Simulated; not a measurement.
# SnO2 (model structure): what the settings do to the optical spectrum, part 2 of 2

Aim: to see which settings the spectrum of SnO2 (model structure) depends on, and what each costs. The cell was made here by substitution or stacking, whether or not such a phase is known.

DFT, PBE, plane-wave PAW, default files, scalar-relativistic, independent-particle optical response without local fields.

So far. Step 6 (Sum at the mesh points, 17×17×1): The static polarisability stays at 1.36 Å and the least direct gap stays at 3.17 eV, in 53 % of the base run's time. Step 7 (Spin-orbit coupling): The static polarisability stays at 1.36 Å, the least direct gap hardly moves (3.174 to 3.178 eV), the onset stays at 3.47 eV and the strongest peak goes from 7.80 to 7.78 eV, at 6.6 times the base run's time.

In doubt: masses and optical values from hybrid runs of this build are listed as unsure, which bears on optical spectra.

**8. A changed input**

In this try the input is made faulty on purpose, to show what that does.

This step: DFT, PBE, plane-wave PAW, default files, scalar-relativistic, independent-particle optical response without local fields.

File input.yaml:

```yaml
crystal:
  lattice:
    - [3.2270406535, 0.0, 0.0]
    - [-1.6135203267, 2.794699185, 0.0]
    - [0.0, 0.0, 17.02]
  atoms:
    - { symbol: Sn, position: [0.0, 0.0, 0.5] }
    - { symbol: O, position: [0.6666666667, 0.3333333333, 0.559454896] }
    - { symbol: O, position: [0.3333333333, 0.6666666667, 0.440545104] }
kpoints:
  mp_grid: { grid: [9, 9, 1] }
scf:
  occupations: { method: fixed }
  max_iter: 60
hamiltonian:
  xc: pbe
  pseudopotentials: { kind: paw }
output:
  optics:
    e_range: [0, 12]
    de: 0.05
    sigma: 0.05
    nscf_kmesh: { grid: [18, 18, 1] }
    bands: { spectra_wanted_up_to: 12 }
    scissors: -12.0
```

Launch:

```sh
$ dft run input.yaml --threads 4 --pin off --max-ram 8192MiB --backend cpu --events-out ev --progress --plain --runs-dir out
```

Numbers of over 12 decimals in the logs are rounded to 6 here.

Log:

```text
Engine: dft, x86_64-unknown-linux-gnu
Pseudopotentials: kind: paw
Pseudopotential: Sn, paw, valence charge 14, recommended cutoff 420 eV (normal), Sn.paw
Pseudopotential: O, paw, valence charge 6, recommended cutoff 420 eV (normal), O.paw
Functional definition: PBE
  parameter kappa = 0.804
  parameter beta = 0.066725
  exchange = pbe_x(kappa = kappa, mu = beta*pi^2/3)
  correlation = pbe_c(beta = beta)
Crystal: 3 atoms, lattice volume = 153.497 Å³
Basis set: ecut = 420 eV, 3069 PW (Γ)
Bands: 17, of which v1, the nominal top of the filled ones, is band 13 counted from 1 (12 counted from 0)
Symmetry: 12 space group operations
Space group: P-3m1 (ITA 164), of the structure as read, at distance tolerance 5.4e-5 Å
k-points: 12 of 81
Non-local potential: Sn, projectors of the file, l = 0: 2, l = 1: 2, l = 2: 2, l = 3: 2
Non-local potential: O, projectors of the file, l = 0: 2, l = 1: 2, l = 2: 1
PAW form: soft (Blöchl's): semilocal exchange-correlation on the pseudo side does not see the compensation charge
PAW one-centre angular grid: Sn, 590 points (default); XC on 64 Gauss nodes
PAW one-centre angular grid: O, 110 points (default); XC on 64 Gauss nodes
Initial density: superposition of atomic densities (neutral atoms: chi_scale 0, normalization atom), corrected by the library's trained network
Initial wavefunctions: pseudopotential atomic-orbital guess
Functional: x = pbe(κ = 0.804, μ = 0.219515), c = pbe(β = 0.066725)
SCF iter   1: F=—  HF=-7158.521192 eV  |F-HF|=—  |Δ(HF+E_count)|=         —  Δρ=1.57e-3  dr2=2.54e-3  ethr=1.77e-3  ⟨swp⟩=5.6  Hψ=1032  notcnv=0  defer=22
preconditioner: auto → none  [insulator: Δε(μ)=2.611 eV  Ē_g=19.190 eV  n_scr=10 (ndim 8)  ℏωp=15.3 eV  f_vac=0.720  ε∞_Penn≈1.6]
SCF iter   2: F=—  HF=-7158.521522 eV  |F-HF|=—  |Δ(HF+E_count)|=   3.30e-4  Δρ=9.67e-4  dr2=6.96e-4  ethr=9.75e-6  ⟨swp⟩=3.5  Hψ=588  notcnv=0  defer=24
SCF iter   3: F=—  HF=-7158.521455 eV  |F-HF|=—  |Δ(HF+E_count)|=   6.66e-5  Δρ=3.82e-4  dr2=9.88e-5  ethr=2.68e-6  ⟨swp⟩=2.2  Hψ=322  notcnv=0  defer=24
SCF iter   4: F=—  HF=-7158.521541 eV  |F-HF|=—  |Δ(HF+E_count)|=   8.54e-5  Δρ=1.27e-4  dr2=1.13e-5  ethr=3.80e-7  ⟨swp⟩=2.2  Hψ=306  notcnv=0  defer=24
SCF iter   5: F=—  HF=-7158.521573 eV  |F-HF|=—  |Δ(HF+E_count)|=   3.27e-5  Δρ=2.80e-5  dr2=7.63e-7  ethr=4.36e-8  ⟨swp⟩=2.1  Hψ=302  notcnv=0  defer=24
SCF iter   6: F=—  HF=-7158.521551 eV  |F-HF|=—  |Δ(HF+E_count)|=   2.20e-5  Δρ=6.74e-6  dr2=6.60e-8  ethr=2.94e-9  ⟨swp⟩=2.2  Hψ=371  notcnv=0  defer=24
SCF iter   7: F=—  HF=-7158.521551 eV  |F-HF|=—  |Δ(HF+E_count)|=   1.82e-8  Δρ=2.79e-6  dr2=1.08e-8  ethr=2.54e-10  ⟨swp⟩=2.1  Hψ=357  notcnv=0  defer=24
SCF iter   8: F=—  HF=-7158.521551 eV  |F-HF|=—  |Δ(HF+E_count)|=   5.04e-9  Δρ=4.00e-7  dr2=1.90e-10  ethr=4.16e-11  ⟨swp⟩=2.2  Hψ=336  notcnv=0  defer=24
SCF iter   9: F=—  HF=-7158.521551 eV  |F-HF|=—  |Δ(HF+E_count)|=  7.91e-11  Δρ=8.51e-8  dr2=1.03e-11  ethr=1.00e-12  ⟨swp⟩=2.0  Hψ=360  notcnv=0  defer=24
SCF iter  10: F=-7158.521551 eV  HF=-7158.521551 eV  |F-HF|=3.64e-12  |Δ(HF+E_count)|=  7.28e-12  Δρ=2.56e-9  dr2=1.84e-14  ethr=1.00e-12  ⟨swp⟩=9.2  Hψ=886  notcnv=0
SCF 1 converged in 10 iterations: F = -7158.521551 eV  dr2 = 1.84e-14
[...]
NSCF: frozen V_eff on 37 k-points
WARN: output.optics: the band pass at 67 bands failed: optics analysis refused: output.optics.scissors = -12 eV cannot be applied: the least direct gap is 3.173644 eV, at k = (0.000000, 0.000000, 0.000000) in fractional coordinates (k-point 0, solve channel 0, both counted from 0), and the shift would move that transition to zero photon energy or below. Give a shift above -3.173644 eV, or none. The run goes on with spectra that are summed over 17 bands without it; where that sum gives spectra that were to be completed, the notice optics_band_completion says what they give
NSCF: frozen V_eff on 37 k-points
WARN: output.optics: not made: optics analysis refused: output.optics.scissors = -12 eV cannot be applied: the least direct gap is 3.173644 eV, at k = (0.000000, 0.000000, 0.000000) in fractional coordinates (k-point 0, solve channel 0, both counted from 0), and the shift would move that transition to zero photon energy or below. Give a shift above -3.173644 eV, or none. The run goes on to what it still can, and will not end as completed
SCF converged after 10 iterations
Free energy (F): -7158.521551 eV
Harris-Foulkes:  -7158.521551 eV  (|F-HF|=3.64e-12)
Internal energy: -7158.521551 eV  (E = F + TS)
E sigma→0 (E₀):  -7158.521551 eV
Fermi energy:    -4.283166 eV
--- Per-component energies (eV) ---
  E_band       = -398.805988
  E_kinetic    = 537.633338
  E_local      = -14569.543810  (includes V_loc(G=0)·N_el)
  E_nonlocal   = 66.363723
  E_hartree    = 7144.986733
  E_xc         = -526.977540
  E_vxc        = -281.120089  (∫ρ·V_xc dr)
  E_paw        = -4462.364476  (= ΣΔE_a)
  E_vpaw       = -442.117450  (= ΣTr[D̂ρ^β])
  E_aug_tail   = 0.004822  (compensation charges beyond the density's cutoff)
  E_ewald      = 4651.375659
  E_smearing   = -0.000000  (= −TS)
  E_closure    = -0.000000  (closes the sum)
  Σ components = -7158.521551   (vs F -7158.521551, Δ=0.00e0)
--- Band table (eV; the first three rows and the last of 12) ---
  k-point 0: bands = [... 9 lower, -5.4323, -4.9964, -4.9964, -4.8344, -1.6608, 1.4789, 3.7512, 3.9247]
  k-point 1: bands = [... 9 lower, -5.7400, -5.2936, -4.8606, -4.5784, -1.0808, 1.8998, 3.9404, 4.1720]
  k-point 2: bands = [... 9 lower, -6.2821, -5.5070, -4.7339, -4.4520, 0.0327, 2.6828, 4.3898, 4.9054]
  k-point 11: bands = [... 9 lower, -7.7619, -6.7992, -4.4206, -4.4206, 1.9600, 5.5380, 6.0264, 6.0264]
Error: optics analysis refused: output.optics.scissors = -12 eV cannot be applied: the least direct gap is 3.173644 eV, at k = (0.000000, 0.000000, 0.000000) in fractional coordinates (k-point 0, solve channel 0, both counted from 0), and the shift would move that transition to zero photon energy or below. Give a shift above -3.173644 eV, or none
```

The job ended after 4.4 s (4 threads of AMD EPYC 7B13 (Zen 3), shared host; peak memory 0.55 GiB).

The run ended with an error after its SCF cycle had converged; no result of it is taken.

The program's message: “Error: optics analysis refused: output.optics.scissors = -12 eV cannot be applied: the least direct gap is 3.173644 eV, at k = (0.000000, 0.000000, 0.000000) in fractional coordinates (k-point 0, solv …”

The fault put into the input: a negative scissors shift larger than the direct gap (output.optics.scissors = -12.0).

The base run's input doesn't have this fault.

**9. Runs side by side**

Missteps, static runs and runs along another axis are left out of this table.

Times are for 4 threads of AMD EPYC 7B13 (Zen 3), shared host. Results by setting:

```csv
no.,run,static polarisability along x (Å),least direct gap on the mesh (eV),time,memory (GiB)
1,spectrum,1.363,3.174,10 s,0.80
2,"PBE on a coarse mesh, 8×8×1 (k not converged)",1.252,3.173,1.8 s,0.42
3,hybrid HSE06 (k not converged),0.9074,4.715,3.2 min,1.3
4,"sum at the mesh points, 17×17×1 (k not converged)",1.363,3.174,5.5 s,0.55
5,spin-orbit coupling,1.364,3.178,69 s,1.5
```

**10. What came out**

```
static polarisability along x                         : 1.36 Å
onset (0.5 % absorbance, or the direct gap if higher) : 3.47 eV
strongest absorbance peak                             : 7.80 eV
peak absorbance                                       : 21.4 %
```

What this shows: The static polarisability, missteps apart, moves most in “hybrid HSE06, against PBE on a coarse mesh, 8×8×1” (-28 %) and “PBE on a coarse mesh, 8×8×1” (-8 %). It changes by under 1 % in “spin-orbit coupling” and “sum at the mesh points, 17×17×1”. In the base run the highest peak of the absorbance is 21.4 % of normally incident light, at 7.80 eV (E ∥ x, up to 12 eV). Across the runs of step 9 the static polarisability along x runs from 0.907 Å (hybrid HSE06 (k not converged)) to 1.36 Å (spin-orbit coupling), while the wall time spans a factor of 109. Excitons and phonon-assisted transitions are missing, and so are local fields; PBE gaps are as a rule too small, which pulls the onset down and the polarisability up. In the base run ε includes the program's bounded estimate of what the bands above those summed add. Spin-orbit coupling is left out of the base run although heavy atoms are present. In the base run the cell is 17.0 Å high, and the in-plane polarisability is (ε − 1) times that height over 4π; a run in another cell uses its own height.

[Logs are printed without paths, hosts, clocks, repeated set-up lines and the standing remarks that a program may print on its own settings, such as how far it seeks lower states.]

[Hosts, paths, dates, database ids (printed as entryN), source tags and the programs' standing remarks are cut or masked in the printed files.]
